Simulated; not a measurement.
# HfO2 (P4_2/nmc): ε∞ across the axis, mean against volume, fitted and tested on a withheld row

System: HfO2 (P4_2/nmc), 4 O and 2 Hf in the cell. From the study “HfO2 (P4_2/nmc): zone-centre modes under pressure”.

Method: DFT PBE, scalar-relativistic, plane waves, PAW; PAW set soft_1. Settings shared by all rows: cutoff 420 eV. Spin-orbit coupling is left out, which can matter for the heavy elements here. Only the zone centre was solved, so an instability at another wavevector cannot show here.

Each row is one cell with its response, relaxed at fixed volume as far as symmetry leaves anything free; energies are extrapolated to zero smearing, and E0 is that at rest; the axis is the Cartesian z axis of the cell; imaginary frequencies occur in the series; shape and atoms are relaxed in each cell where symmetry leaves them free.

Computed values, one withheld:

```csv
volume (Å³/atom),"ε∞ across the axis, mean"
10.263,5.2739
10.491,5.2711
10.719,5.2679
10.947,5.2641
11.175,5.2597
11.289,5.2570
11.403,5.2538
11.631,?
11.859,5.2382
12.087,5.2272
```

Choose a law, fit it, and give the withheld ε∞ across the axis, mean (volume = 11.631 Å³/atom).

**Law.** No simple law fixes how ε∞ follows the volume; over a few percent its logarithm is smooth, so a cubic in u = ln(V/11.289) is fitted. In symbols, ln ε∞ = c0 + c1 u + c2 u² + c3 u³.

**Fit.** Least squares on 9 rows gives c0 = 1.65959, c1 = -0.052383, c2 = -0.344141 and c3 = -1.56047.

| volume (Å³/atom) | ln ε∞ | computed | fit | computed − fit |
| --- | --- | --- | --- | --- |
| 10.263 | 1.6628 | 5.2739 | 5.27409 | -0.00019 |
| 10.491 | 1.6622 | 5.2711 | 5.27087 | 0.00023 |
| 10.719 | 1.6616 | 5.2679 | 5.26772 | 0.00018 |
| 10.947 | 1.6609 | 5.2641 | 5.26416 | -0.00006 |
| 11.175 | 1.6601 | 5.2597 | 5.25977 | -0.00007 |
| 11.289 | 1.6596 | 5.2570 | 5.25715 | -0.00015 |
| 11.403 | 1.6590 | 5.2538 | 5.25420 | -0.00040 |
| 11.859 | 1.6560 | 5.2382 | 5.23825 | -0.00005 |
| 12.087 | 1.6539 | 5.2272 | 5.22738 | -0.00018 |

At u = 0 the slope d ln ε∞ / d ln V is -0.0524, so ε∞ falls as the cell expands.

**Prediction.** At volume = 11.631 Å³/atom, the fit gives ln ε∞ = 1.6577, so the law predicts 5.24712. The computed value is 5.2470, 0.00012 below the prediction (under 0.1 % of it). The row lies between fitted rows, so this is an interpolation.

Measured cost of this study's runs, whether or not they are used above (PBE, HfO2, 6 atoms, cutoff 420 eV), all on 8 threads of Arm Neoverse V2, shared host:

| run | k-mesh | runs | wall time |
| --- | --- | --- | --- |
| cell relaxation | 6×6×4 | 2 | 3.5 to 3.8 s each |
| cell relaxation | 8×8×4 | 10 | 7.5 to 12 s each |
| DFPT phonons and Raman tensors | 8×8×4 | 1 | 3.2 min |
| DFPT phonons | 8×8×4 | 9 | 57 to 72 s each |

[Logs are printed without paths, hosts, clocks, repeated set-up lines and the standing remarks that a program may print on its own settings, such as how far it seeks lower states.]

[Hosts, paths, dates, database ids (printed as entryN), source tags and the programs' standing remarks are cut or masked in the printed files.]
